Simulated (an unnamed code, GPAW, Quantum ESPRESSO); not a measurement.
# Angle-resolved view of monolayer VCl2O, part 3 of 9

How far below the vacuum do the levels of monolayer VCl2O lie, and where along the normal do they sit?

unnamed code, Quantum ESPRESSO 7.5 and GPAW 26.7.0; DFT, LDA+U, plane-wave PAW, default files, scalar-relativistic (the session's first sound run).

So far, ionisation potential, upper face (eV): step 3 (relaxing the atoms) 7.66.

### 4. Layer-resolved bands, DOS and potential (continued)

A(k,E), total, spin dn over k along the path and E. Zero: valence-band maximum.

Values in eV⁻¹, 12 rows by 16 columns, each cell a mean:
```
1.98 2.34 1.45 1.40 1.62 1.89 2.28 1.94 1.65 1.63 2.57 2.45 2.45 2.65 2.23 1.87
0.94 1.09 2.11 2.31 2.17 1.96 1.57 1.33 1.42 1.54 0.49 0.22 0.21 0.30 0.72 0.94
0.18 0.20 0.29 0.55 0.72 0.66 0.64 0.82 0.68 0.22 0.11 0.09 0.09 0.10 0.12 0.16
0.11 0.12 0.15 0.18 0.19 0.17 0.17 0.17 0.16 0.13 0.10 0.09 0.09 0.09 0.10 0.11
0.30 0.39 0.46 0.48 0.56 0.46 0.40 0.52 0.51 0.48 0.38 0.26 0.21 0.18 0.21 0.27
1.97 1.87 2.25 2.68 2.75 2.61 2.45 2.11 1.89 1.57 1.21 1.03 1.13 1.56 1.52 1.92
1.87 2.16 1.91 1.84 1.79 1.82 2.15 2.60 2.57 2.04 1.77 1.77 1.74 1.47 2.18 1.94
1.91 1.71 2.07 2.77 2.75 2.64 1.48 0.98 1.18 1.55 1.81 2.12 2.09 2.35 1.73 1.84
1.38 1.70 1.88 1.09 1.02 1.33 2.30 2.27 2.18 2.49 2.11 1.82 1.86 1.80 1.94 1.42
0.72 0.87 0.44 0.18 0.17 0.17 0.25 0.52 0.66 0.84 1.44 1.13 1.05 0.76 0.55 0.73
0.85 0.37 0.08 0.06 0.06 0.06 0.08 0.09 0.10 0.12 0.33 0.88 0.91 0.88 0.87 0.87
0.12 0.06 0.04 0.04 0.03 0.04 0.04 0.05 0.05 0.05 0.07 0.12 0.13 0.13 0.13 0.13
```
Columns: k along the path (Å⁻¹) from 0 to 3.61; rows upwards: E (eV) from -6.83 to 4.48.

A(k,E), top over k along the path and E. Zero: valence-band maximum.

Ten even steps from '0' (0.01 eV⁻¹) to '9' (1.63 eV⁻¹), each cell a mean:
```
111112111111110001100000000011
111111222121111111100000011111
011111111211111100000000001111
000001111111111000000000000000
000000011111111100000000000000
000000000000000000000000000000
000000000000000000000000000000
000000000000000000000000000000
111111122222222211111100111111
566668987887776797544444322455
998899999877766534643224797679
667996555433344433246666678986
787544444444444567766666534677
544445666653222234578998667545
221223211365211112222345785332
222332222236876655655445544322
333211111112355555444333223333
100100000000012222211111100001
000000000000000000000000000000
000000000000000000000000000000
000000000000000000000000000000
000000000000000000000000000000
```
Columns: k along the path (Å⁻¹) from 0 to 3.61; rows upwards: E (eV) from -6.83 to 4.48.

A(k,E), middle over k along the path and E. Zero: valence-band maximum.

Values in eV⁻¹, 12 rows by 16 columns, each cell a mean:
```
2.95 2.47 1.61 1.75 1.80 1.91 2.22 2.14 2.13 2.24 2.90 3.49 3.59 3.43 3.02 2.92
1.23 2.08 2.48 2.13 2.11 2.12 1.95 1.72 1.64 1.94 1.74 0.95 0.80 1.03 1.27 1.18
0.18 0.26 0.96 1.58 1.67 1.68 1.61 1.58 1.54 1.04 0.26 0.15 0.14 0.15 0.16 0.17
0.09 0.11 0.17 0.31 0.39 0.34 0.33 0.46 0.39 0.19 0.13 0.11 0.10 0.11 0.10 0.09
0.19 0.25 0.31 0.38 0.49 0.56 0.62 0.61 0.58 0.64 0.58 0.50 0.53 0.52 0.39 0.21
0.97 0.97 1.21 1.60 1.59 1.45 1.45 1.45 1.32 0.92 0.83 0.87 0.82 0.81 0.71 0.91
0.53 0.65 0.86 1.31 1.61 1.95 2.36 2.74 2.35 1.26 0.63 0.44 0.47 0.47 0.74 0.63
1.81 1.79 2.03 2.78 2.61 2.11 1.29 0.94 1.32 1.36 1.04 1.00 0.90 0.80 0.78 1.56
0.99 1.27 1.81 0.71 0.57 0.89 1.35 1.28 1.35 2.13 1.41 1.07 1.18 1.63 1.97 1.14
0.91 1.40 0.84 0.44 0.41 0.31 0.24 0.32 0.36 0.73 1.90 1.39 1.28 0.99 0.67 0.88
1.46 0.69 0.11 0.07 0.07 0.06 0.06 0.07 0.07 0.10 0.54 1.47 1.51 1.49 1.47 1.46
0.21 0.09 0.04 0.04 0.03 0.03 0.03 0.03 0.04 0.04 0.08 0.19 0.23 0.23 0.24 0.25
```
Columns: k along the path (Å⁻¹) from 0 to 3.61; rows upwards: E (eV) from -6.83 to 4.48.

Peaks of A(k,E) at the labelled points: for each region the eleven nearest the zero at most, each over 6 % of that point's highest, and the highest may be left out; weight and spread sum the levels within three half widths or 0.3 eV, so near peaks share levels. Peaks of the spectral function, the first 40 of 108 rows:

| point | weight on | E (eV) | A (1/eV) | weight near the peak | rms spread of levels (eV) |
| --- | --- | --- | --- | --- | --- |
| X | total | -5.55 | 2.873 | 2 | 0.084 |
| X | total | -4.11 | 4.789 | 3 | 0.056 |
| X | total | -3.31 | 2.582 | 3 | 0.263 |
| X | total | -2.75 | 4.161 | 5 | 0.401 |
| X | total | -2.15 | 6.13 | 5 | 0.23 |
| X | total | -1.23 | 4.781 | 5 | 0.223 |
| X | total | -0.85 | 5.739 | 7 | 0.283 |
| X | total | -0.65 | 5.671 | 6 | 0.248 |
| X | total | 3.09 | 2.161 | 2 | 0.299 |
| X | total | 3.75 | 4.926 | 4 | 0.241 |
| X | total | 4.47 | 4.256 | 3 | 0.113 |
| X | top | -4.09 | 0.766 | 0.475 | 0.056 |
| X | top | -3.31 | 0.546 | 0.278 | 0.144 |
| X | top | -2.15 | 1.892 | 1.282 | 0.109 |
| X | top | -1.21 | 1.505 | 1.529 | 0.201 |
| X | top | -0.89 | 1.813 | 2.098 | 0.279 |
| X | top | 3.09 | 0.184 | 0.265 | 0.277 |
| X | top | 3.67 | 0.359 | 0.278 | 0.277 |
| X | top | 4.29 | 0.315 | 0.188 | 0.148 |
| X | middle | -5.55 | 2.504 | 1.802 | 0.084 |
| X | middle | -4.11 | 2.051 | 1.274 | 0.056 |
| X | middle | -2.77 | 2.888 | 2.275 | 0.229 |
| X | middle | -0.61 | 1.523 | 1.104 | 0.114 |
| X | middle | 3.09 | 1.314 | 1.123 | 0.299 |
| X | middle | 3.77 | 3.793 | 2.916 | 0.218 |
| X | middle | 4.49 | 3.435 | 2.362 | 0.107 |
| Γ | total | -4.27 | 1.898 | 1 | 0 |
| Γ | total | -3.57 | 2.11 | 1 | 0 |
| Γ | total | -2.29 | 9.144 | 8 | 0.155 |
| Γ | total | -0.85 | 7.295 | 8 | 0.296 |
| Γ | total | 1.85 | 2.215 | 2 | 0.228 |
| Γ | total | 2.31 | 2.629 | 3 | 0.345 |
| Γ | total | 2.97 | 3.954 | 3 | 0.155 |
| Γ | total | 3.65 | 3.856 | 3 | 0.282 |
| Γ | total | 4.31 | 3.296 | 2 | 0.066 |
| Γ | top | -4.27 | 0.357 | 0.186 | 0 |
| Γ | top | -3.59 | 0.468 | 0.239 | 0 |
| Γ | top | -2.27 | 1.385 | 1.157 | 0.151 |
| Γ | top | -0.85 | 1.927 | 2.155 | 0.301 |
| Γ | top | 2.31 | 0.229 | 0.159 | 0.26 |

The DOS has structure finer than the step of the table below, so its rows give means over 1 eV, whole bins alone (the curve runs from -19.0 to 8.44 eV). Peaks (eV: height): total -13.5: 8.32, -3.5: 6.18, -1.4: 5.95, -0.5: 6.95; Cl 3p -3.5: 2.95, -2.4: 3.55, -1.4: 4.94, -0.5: 5.17; O 2p -5.2: 1.04, -3.5: 2.02, -2.7: 1.64, -0.5: 1.36; V 3d -0.1: 1.46, 2.9: 2.66, 3.5: 3.64, 4.1: 3.43.

* holds the states left over by the projection beside any projected weight of its own. Table of DOS by E, zero at the valence-band maximum; means over each step; 7 of 8 lines; values in states/eV/cell:

| E (eV) | total | Cl 3p | O 2p | V 3d | V 4p* | V 4s | Cl 3s |
| --- | --- | --- | --- | --- | --- | --- | --- |
| -18 | 1.6e-5 | 0 | 0 | 0 | 0 | 2.5e-6 | 0 |
| -17 | 1.03 | 0.00539 | 9.1e-4 | 0.0899 | 0.0103 | 0.113 | 0.0100 |
| -16 | 0.970 | 0.00592 | 9.4e-4 | 0.0307 | 0.0245 | 0.0331 | 0.00395 |
| -15 | 6.4e-5 | 0 | 0 | 0 | 1.9e-6 | 0 | 0 |
| -14 | 2.13 | 0.0123 | 0.00936 | 0.0530 | 0.00589 | 0.127 | 1.89 |
| -13 | 1.87 | 0.00816 | 0.00459 | 0.0610 | 0.00469 | 0.00804 | 1.78 |
| -12 | 0 | 0 | 0 | 0 | 0 | 0 | 0 |
| -11 | 0 | 0 | 0 | 0 | 0 | 0 | 0 |
| -10 | 0 | 0 | 0 | 0 | 0 | 0 | 0 |
| -9 | 0 | 0 | 0 | 0 | 0 | 0 | 0 |
| -8 | 0 | 0 | 0 | 0 | 0 | 0 | 0 |
| -7 | 0 | 0 | 0 | 0 | 0 | 0 | 0 |
| -6 | 0.153 | 0.00484 | 0.0976 | 0.0434 | 6.4e-4 | 0.00574 | 4.1e-4 |
| -5 | 0.649 | 0.0427 | 0.411 | 0.160 | 0.00704 | 0.0189 | 0.00164 |
| -4 | 3.54 | 1.49 | 1.18 | 0.717 | 0.0460 | 0.0667 | 0.0334 |
| -3 | 4.18 | 2.11 | 1.21 | 0.697 | 0.0591 | 0.0574 | 0.0422 |
| -2 | 3.81 | 2.29 | 0.837 | 0.587 | 0.0439 | 0.0146 | 0.0295 |
| -1 | 4.43 | 3.39 | 0.622 | 0.362 | 0.0291 | 0.00785 | 0.00756 |
| 0 | 2.24 | 1.32 | 0.298 | 0.603 | 0.0108 | 0.00615 | 8.8e-4 |
| 1 | 7.1e-4 | 3.7e-5 | 1.0e-4 | 5.7e-4 | 7.0e-6 | 0 | 0 |
| 2 | 0.745 | 0.0927 | 0.1000 | 0.541 | 0.00827 | 6.7e-4 | 0.00155 |
| 3 | 2.47 | 0.244 | 0.302 | 1.85 | 0.0532 | 0.00416 | 0.0129 |
| 4 | 4.01 | 0.507 | 0.415 | 2.90 | 0.0944 | 0.0184 | 0.0443 |
| 5 | 0.988 | 0.139 | 0.127 | 0.595 | 0.0505 | 0.0353 | 0.0196 |
| 6 | 0.775 | 0.121 | 0.133 | 0.375 | 0.0564 | 0.0608 | 0.0225 |
| 7 | 0.405 | 0.00461 | 0.00456 | 0.0143 | 0.315 | 0.0486 | 0.00782 |

Simulated valence spectra by photon energy, shown to 13 eV, since a deeper line would dwarf them at some energies; the 100 % can be that line's tail at the edge; this run's widths, added to any smearing of the DOS itself: Gaussian 0.35 eV, Lorentzian 0.05 eV plus 0.05 an eV of depth. Table of intensity by binding energy, zero at the valence-band maximum; values in % of the maximum within 13 eV:

| binding energy (eV) | 21.2 eV | 150 eV | 1486.7 eV | 2984.3 eV | 8047.8 eV |
| --- | --- | --- | --- | --- | --- |
| -1 | 1.01 | 1.24 | 0.976 | 0.562 | 0.326 |
| 0 | 27.4 | 47.2 | 22.0 | 9.61 | 3.19 |
| 1 | 70.4 | 67.9 | 54.6 | 25.7 | 8.79 |
| 2 | 60.8 | 69.3 | 46.0 | 22.4 | 9.17 |
| 3 | 54.4 | 66.0 | 40.4 | 20.5 | 9.49 |
| 4 | 49.3 | 67.3 | 35.4 | 18.0 | 8.71 |
| 5 | 10.4 | 17.1 | 5.91 | 3.23 | 1.99 |
| 6 | 2.39 | 4.09 | 2.02 | 1.35 | 1.03 |
| 7 | 0.643 | 1.18 | 1.41 | 1.16 | 1.02 |
| 8 | 0.360 | 0.859 | 1.61 | 1.43 | 1.32 |
| 9 | 0.237 | 0.851 | 2.15 | 2.00 | 1.90 |
| 10 | 0.169 | 1.07 | 3.31 | 3.17 | 3.06 |
| 11 | 0.128 | 1.71 | 6.12 | 5.96 | 5.84 |
| 12 | - | 4.04 | 16.0 | 15.9 | 15.7 |

Maxima picked by a test of local sharpness, so broad peaks and shoulders can be missing; peaks within 0.45 eV of a curve's cut are left out. Valence peaks, by row:

| photon energy (eV) | binding energy (eV) | height (% of the maximum within 13 eV) | main shell | its share (%) |
| --- | --- | --- | --- | --- |
| 21.2 | 5.133 | 11.1 | O 2p | 67.62 |
| 21.2 | 3.483 | 72.6 | Cl 3p | 66.6 |
| 21.2 | 2.433 | 83.83 | Cl 3p | 73.11 |
| 21.2 | 1.333 | 84.48 | Cl 3p | 88.15 |
| 21.2 | 0.5334 | 100 | Cl 3p | 83.34 |
| 150 | 16.48 | 27.87 | O 2s | 88.14 |
| 150 | 13.53 | 47.63 | Cl 3s | 90.05 |
| 150 | 5.183 | 18.85 | O 2p | 49.4 |
| 150 | 3.483 | 88.1 | Cl 3p | 42.4 |
| 150 | 2.433 | 98.22 | Cl 3p | 48.21 |
| 150 | 1.333 | 80.16 | Cl 3p | 71.78 |
| 150 | 0.4834 | 100 | Cl 3p | 63.9 |
| 1487 | 16.38 | 53.41 | O 2s | 88.12 |
| 1487 | 13.53 | 204.9 | Cl 3s | 97.59 |
| 1487 | 3.483 | 53.33 | Cl 3p | 74.68 |
| 1487 | 2.433 | 61.84 | Cl 3p | 81.63 |
| 1487 | 1.333 | 66.59 | Cl 3p | 92.11 |
| 1487 | 0.5334 | 74.82 | Cl 3p | 91.75 |
| 2984 | 16.38 | 40.65 | O 2s | 84.71 |
| 2984 | 13.53 | 205.1 | Cl 3s | 98.12 |
| 2984 | 3.483 | 27.24 | Cl 3p | 68.33 |
| 2984 | 2.433 | 29.78 | Cl 3p | 79.23 |
| 2984 | 1.333 | 31.56 | Cl 3p | 90.82 |
| 2984 | 0.5334 | 34.73 | Cl 3p | 92.39 |
| 8048 | 16.38 | 29.36 | O 2s | 78.4 |
| 8048 | 13.53 | 205.3 | Cl 3s | 98.42 |
| 8048 | 3.483 | 12.94 | Cl 3p | 45.45 |
| 8048 | 2.433 | 11.83 | Cl 3p | 63.01 |
| 8048 | 1.333 | 11.09 | Cl 3p | 81.63 |
| 8048 | 0.5334 | 11.49 | Cl 3p | 88.2 |

From the valence-band maximum. The planar mean, electrostatic potential by z:

| z (Å) | planar mean, electrostatic potential (eV) |
| --- | --- |
| 0.0 | 7.65 |
| 0.5 | 7.65 |
| 1.0 | 7.65 |
| 1.5 | 7.65 |
| 2.0 | 7.65 |
| 2.5 | 7.65 |
| 3.0 | 7.65 |
| 3.5 | 7.65 |
| 4.0 | 7.65 |
| 4.5 | 7.65 |
| 5.0 | 7.64 |
| 5.5 | 7.61 |
| 6.0 | 7.45 |
| 6.5 | 6.51 |
| 7.0 | 1.74 |
| 7.5 | -2.73 |
| 8.0 | -0.754 |
| 8.5 | -1.43 |
| 9.0 | -8.49 |
| 9.5 | -6.59 |
| 10.0 | 0.359 |
| 10.5 | -2.09 |
| 11.0 | -1.79 |
| 11.5 | 4.22 |
| 12.0 | 7.07 |
| 12.5 | 7.54 |
| 13.0 | 7.63 |
| 13.5 | 7.64 |
| 14.0 | 7.65 |
| 14.5 | 7.65 |
| 15.0 | 7.65 |
| 15.5 | 7.65 |
| 16.0 | 7.65 |
| 16.5 | 7.65 |
| 17.0 | 7.65 |
| 17.5 | 7.65 |
| 18.0 | 7.65 |

The intensity has structure finer than the step of the table below, so its rows give means over 1 eV, whole bins alone (the curve runs from -19.0 to 1.44 eV). Peaks (eV: height): Cl K-beta -1.1: 99.9; Cl K-beta, E along x -0.7: 175; Cl K-beta, E along y -2.7: 107; Cl K-beta, E along z -1.8: 107; Cl L2,3 -13.6: 99.7.

Shapes are the site's partial DOS without matrix elements, which overweights lines from ligand s bands. The intensity by emission energy less the core level's binding energy, zero at the valence-band maximum; means over each step; 7 of 10 lines; values in % of the unpolarised maximum:

| emission energy less the core level's binding energy (eV) | Cl K-beta | Cl K-beta, E along x | Cl K-beta, E along y | Cl K-beta, E along z | Cl L2,3 | V L-alpha | O K |
| --- | --- | --- | --- | --- | --- | --- | --- |
| -18 | 0.255 | 0.236 | 0.251 | 0.277 | 1.26 | 2.45 | 0.110 |
| -17 | 0.360 | 0.356 | 0.338 | 0.385 | 2.27 | 6.66 | 0.166 |
| -16 | 0.414 | 0.452 | 0.368 | 0.423 | 4.39 | 5.22 | 0.201 |
| -15 | 0.442 | 0.389 | 0.399 | 0.538 | 14.8 | 2.97 | 0.260 |
| -14 | 0.629 | 0.415 | 0.542 | 0.931 | 70.0 | 6.46 | 0.630 |
| -13 | 0.667 | 0.462 | 0.618 | 0.922 | 65.6 | 6.05 | 0.592 |
| -12 | 0.604 | 0.493 | 0.623 | 0.696 | 12.8 | 1.80 | 0.342 |
| -11 | 0.690 | 0.586 | 0.742 | 0.741 | 3.89 | 0.946 | 0.369 |
| -10 | 0.868 | 0.734 | 0.955 | 0.915 | 1.91 | 0.857 | 0.480 |
| -9 | 1.16 | 0.959 | 1.30 | 1.22 | 1.14 | 1.01 | 0.690 |
| -8 | 1.65 | 1.33 | 1.90 | 1.74 | 0.766 | 1.45 | 1.13 |
| -7 | 2.62 | 2.01 | 3.09 | 2.75 | 0.558 | 2.82 | 2.54 |
| -6 | 5.14 | 3.77 | 6.30 | 5.36 | 0.469 | 11.8 | 14.4 |
| -5 | 15.1 | 10.2 | 19.2 | 15.9 | 0.606 | 33.2 | 38.6 |
| -4 | 47.2 | 26.2 | 64.6 | 50.9 | 1.74 | 81.5 | 81.3 |
| -3 | 74.2 | 36.7 | 102 | 84.2 | 2.15 | 95.8 | 94.9 |
| -2 | 87.9 | 69.9 | 88.6 | 105 | 1.55 | 81.0 | 70.8 |
| -1 | 97.1 | 150 | 58.8 | 81.9 | 0.620 | 63.3 | 51.6 |
| 0 | 53.9 | 103 | 26.8 | 32.1 | 0.223 | 69.7 | 27.2 |

Window up to 8.4 eV. Shell moments, by row:

| element | shell | occupied states an atom | centre of occupied part (eV) | rms width of occupied part (eV) | centre up to the window's top (eV) | rms width up to the window's top (eV) |
| --- | --- | --- | --- | --- | --- | --- |
| Cl | 3s | 1.897 | -13.23 | 1.85 | -12.67 | 3.625 |
| Cl | 3p | 5.338 | -1.994 | 1.392 | -1.426 | 2.225 |
| V | 4s | 0.4591 | -10.73 | 5.948 | -4.577 | 9.596 |
| V | 4p* | 0.242 | -5.094 | 5.225 | 6.161 | 4.404 |
| V | 3d | 3.404 | -3.295 | 3.584 | 1.293 | 4.06 |
| O | 2s | 1.751 | -16.04 | 2.302 | -15.04 | 5.04 |
| O | 2p | 4.664 | -2.911 | 1.549 | -1.615 | 3.064 |

Shapes are the site's partial DOS without matrix elements, which overweights lines from ligand s bands. Emission peaks, by row:

| line | energy (eV) | height (%) |
| --- | --- | --- |
| Cl K-beta | -1.033 | 100 |
| Cl K-beta, E along x | -0.6834 | 175.2 |
| Cl K-beta, E along y | -2.683 | 106.8 |
| Cl K-beta, E along z | -1.783 | 106.8 |
| Cl L2,3 | -13.53 | 100 |
| V L-alpha | -16.73 | 7.652 |
| V L-alpha | -13.53 | 8.449 |
| V L-alpha | -3.583 | 96.04 |
| V L-alpha | -2.533 | 100 |
| V L-alpha | -0.2334 | 89.72 |
| O K | -3.533 | 100 |
| O K | -0.6334 | 55.73 |
| O K, E along x | -5.183 | 92.69 |
| O K, E along x | -4.183 | 83.14 |
| O K, E along x | -2.633 | 89.68 |
| O K, E along x | -0.6334 | 17.23 |
| O K, E along y | -3.583 | 98.85 |
| O K, E along y | -2.533 | 94.45 |
| O K, E along y | -0.6834 | 72.92 |
| O K, E along z | -3.483 | 133.7 |
| O K, E along z | -0.6334 | 77.44 |

The spectra weight each projected shell by its atomic cross section (Dirac–Hartree–Slater) and angular factor, for linear light with the analyser at 0° from the polarisation. Broadening, on top of any smearing of the DOS itself: a Gaussian of 0.35 eV and a Lorentzian of 0.05 eV plus 0.05 times the binding energy (full widths), Fermi edge at 20 K. Each atom is damped by exp[−depth/(λ cos θ)], θ = 0° from the normal, λ from the universal curve. Curves are cut 10 eV under the photon energy, above any shell that the free atom's threshold puts out of reach, or at the lower edge of the window: 11.2 eV at 21.2 eV, 19 eV at 150 eV, 19 eV at 1486.7 eV, 19 eV at 2984.3 eV and 19 eV at 8047.8 eV. A star in tables and legends marks shells that hold the states left over by the projection (0.5 % of the filled ones), a stand-in for orbitals that the files don't project on. Dipole terms alone, which is rough above 3 keV; no background, satellites or final-state effects.

Share of each shell in the spectrum's area (%), by photon energy:

| shell | 21.2 eV | 150 eV | 1486.7 eV | 2984.3 eV | 8047.8 eV |
| --- | --- | --- | --- | --- | --- |
| Cl 3s | 0.0 | 13.2 | 47.9 | 62.6 | 77.1 |
| Cl 3p | 73.2 | 36.1 | 30.0 | 18.2 | 7.1 |
| V 4s | 0.0 | 0.3 | 1.2 | 1.7 | 2.5 |
| V 3d | 6.0 | 22.9 | 2.8 | 1.0 | 0.2 |
| O 2s | 0.0 | 11.1 | 16.5 | 15.7 | 12.9 |
| O 2p | 20.7 | 16.3 | 1.5 | 0.6 | 0.2 |

Cross sections used, in Mb an electron:

| shell | 21.2 eV | 150 eV | 1486.7 eV | 2984.3 eV | 8047.8 eV |
| --- | --- | --- | --- | --- | --- |
| Cl 3s | - | 0.079 | 0.0012 | 2.5e-4 | 2.0e-5 |
| Cl 3p | 2.7 | 0.088 | 3.8e-4 | 4.2e-5 | 1.4e-6 |
| V 4s | 0.075 | 0.013 | 2.5e-4 | 5.8e-5 | 5.5e-6 |
| V 3d | 2.0 | 0.22 | 1.4e-4 | 8.9e-6 | 1.3e-7 |
| O 2s | - | 0.15 | 9.4e-4 | 1.4e-4 | 7.3e-6 |
| O 2p | 2.7 | 0.098 | 6.3e-5 | 4.7e-6 | 9.4e-8 |

Regions along c: top from 10.4 to 14.8 Å, middle from 8.6 to 9.8 Å.

States with weight above 0.08 nearest the zero at X of the zone, within the window kept, -5.6 to 4.5 eV (levels that the program groups as degenerate share a row):

| E (eV) | weight, total | weight, top | weight, middle | spin |
| --- | --- | --- | --- | --- |
| -2.16 | 1.00 | 0.37 | 0.08 | up |
| -2.12 | 1.00 | 0.37 | 0.08 | down |
| -2.12 | 1.00 | 0.28 | 0.19 | down |
| -1.27 | 1.00 | 0.32 | 0.07 | up |
| -1.24 | 1.00 | 0.32 | 0.07 | down |
| -0.91 | 1.00 | 0.38 | 0.06 | up |
| -0.89 | 1.00 | 0.38 | 0.05 | down |
| -0.69 | 1.00 | 0.14 | 0.46 | up |
| -0.55 | 1.00 | 0.28 | 0.27 | down |
| -0.52 | 1.00 | 0.29 | 0.27 | up |

States with weight above 0.08 nearest the zero at Γ of the zone, within the window kept, -5.6 to 4.5 eV (levels that the program groups as degenerate share a row):

| E (eV) | weight, total | weight, top | weight, middle | spin |
| --- | --- | --- | --- | --- |
| -1.32 | 1.00 | 0.27 | 0.19 | up |
| -1.21 | 1.00 | 0.26 | 0.18 | down |
| -0.93 | 1.00 | 0.17 | 0.40 | up |
| -0.87 | 1.00 | 0.34 | 0.11 | down |
| -0.86 | 1.00 | 0.30 | 0.16 | up |
| -0.67 | 1.00 | 0.24 | 0.40 | up |
| -0.60 | 1.00 | 0.27 | 0.33 | down |
| -0.36 | 1.00 | 0.31 | 0.25 | down |
| -0.17 | 1.00 | 0.27 | 0.32 | up |
| 1.84 | 1.00 | 0.04 | 0.87 | up |

States with weight above 0.08 nearest the zero at Y of the zone, within the window kept, -5.6 to 4.5 eV (levels that the program groups as degenerate share a row):

| E (eV) | weight, total | weight, top | weight, middle | spin |
| --- | --- | --- | --- | --- |
| -1.64 | 1.00 | 0.15 | 0.52 | up |
| -1.47 | 1.00 | 0.16 | 0.50 | down |
| -1.22 | 1.00 | 0.10 | 0.57 | up |
| -1.21 | 1.00 | 0.12 | 0.54 | down |
| -0.84 | 1.00 | 0.30 | 0.20 | down |
| -0.82 | 1.00 | 0.27 | 0.28 | up |
| -0.28 | 1.00 | 0.41 | 0.01 | down |
| -0.26 | 1.00 | 0.41 | 0.01 | up |
| -0.23 | 1.00 | 0.03 | 0.81 | up |
| 1.69 | 1.00 | 0.04 | 0.71 | up |

States with weight above 0.08 nearest the zero at S of the zone, within the window kept, -5.6 to 4.5 eV (levels that the program groups as degenerate share a row):

| E (eV) | weight, total | weight, top | weight, middle | spin |
| --- | --- | --- | --- | --- |
| -2.63 | 1.00 | 0.29 | 0.21 | down |
| -2.40 | 1.00 | 0.28 | 0.18 | up |
| -2.33 | 1.00 | 0.28 | 0.17 | down |
| -2.18 | 1.00 | 0.28 | 0.19 | up |
| -2.02 | 1.00 | 0.30 | 0.15 | down |
| -1.47 | 1.00 | 0.38 | 0.04 | up |
| -1.47 | 1.00 | 0.37 | 0.04 | down |
| -0.51 | 1.00 | 0.31 | 0.28 | down |
| -0.48 | 1.00 | 0.32 | 0.27 | up |
| -0.24 | 1.00 | 0.03 | 0.81 | up |

The largest force component on a free atom is 0.067 eV/Å. The relaxation held a dispersion term that this run leaves out, so the two needn't agree; the term doesn't enter the levels.

Cost of the run (unnamed code, SCF, states at listed k-points, fields at the nuclei and DOS, LDA+U, spin-polarised, VCl2O, 4 atoms, k-mesh 8×8×1, cutoff 420 eV): 18 s of wall time on 4 threads of AMD EPYC 9R14 (Zen 4), shared host.

[end of part 3 of 9]

[Logs are printed without paths, hosts, clocks, repeated set-up lines and the standing remarks that a program may print on its own settings, such as how far it seeks lower states.]

[Hosts, paths, dates, database ids (printed as entryN), source tags and the programs' standing remarks are cut or masked in the printed files.]

[Maps of the electrostatic potential energy from the unnamed code leave out the sawtooth potential of an applied field or a dipole correction, so their vacuum need not be flat; work functions include it.]
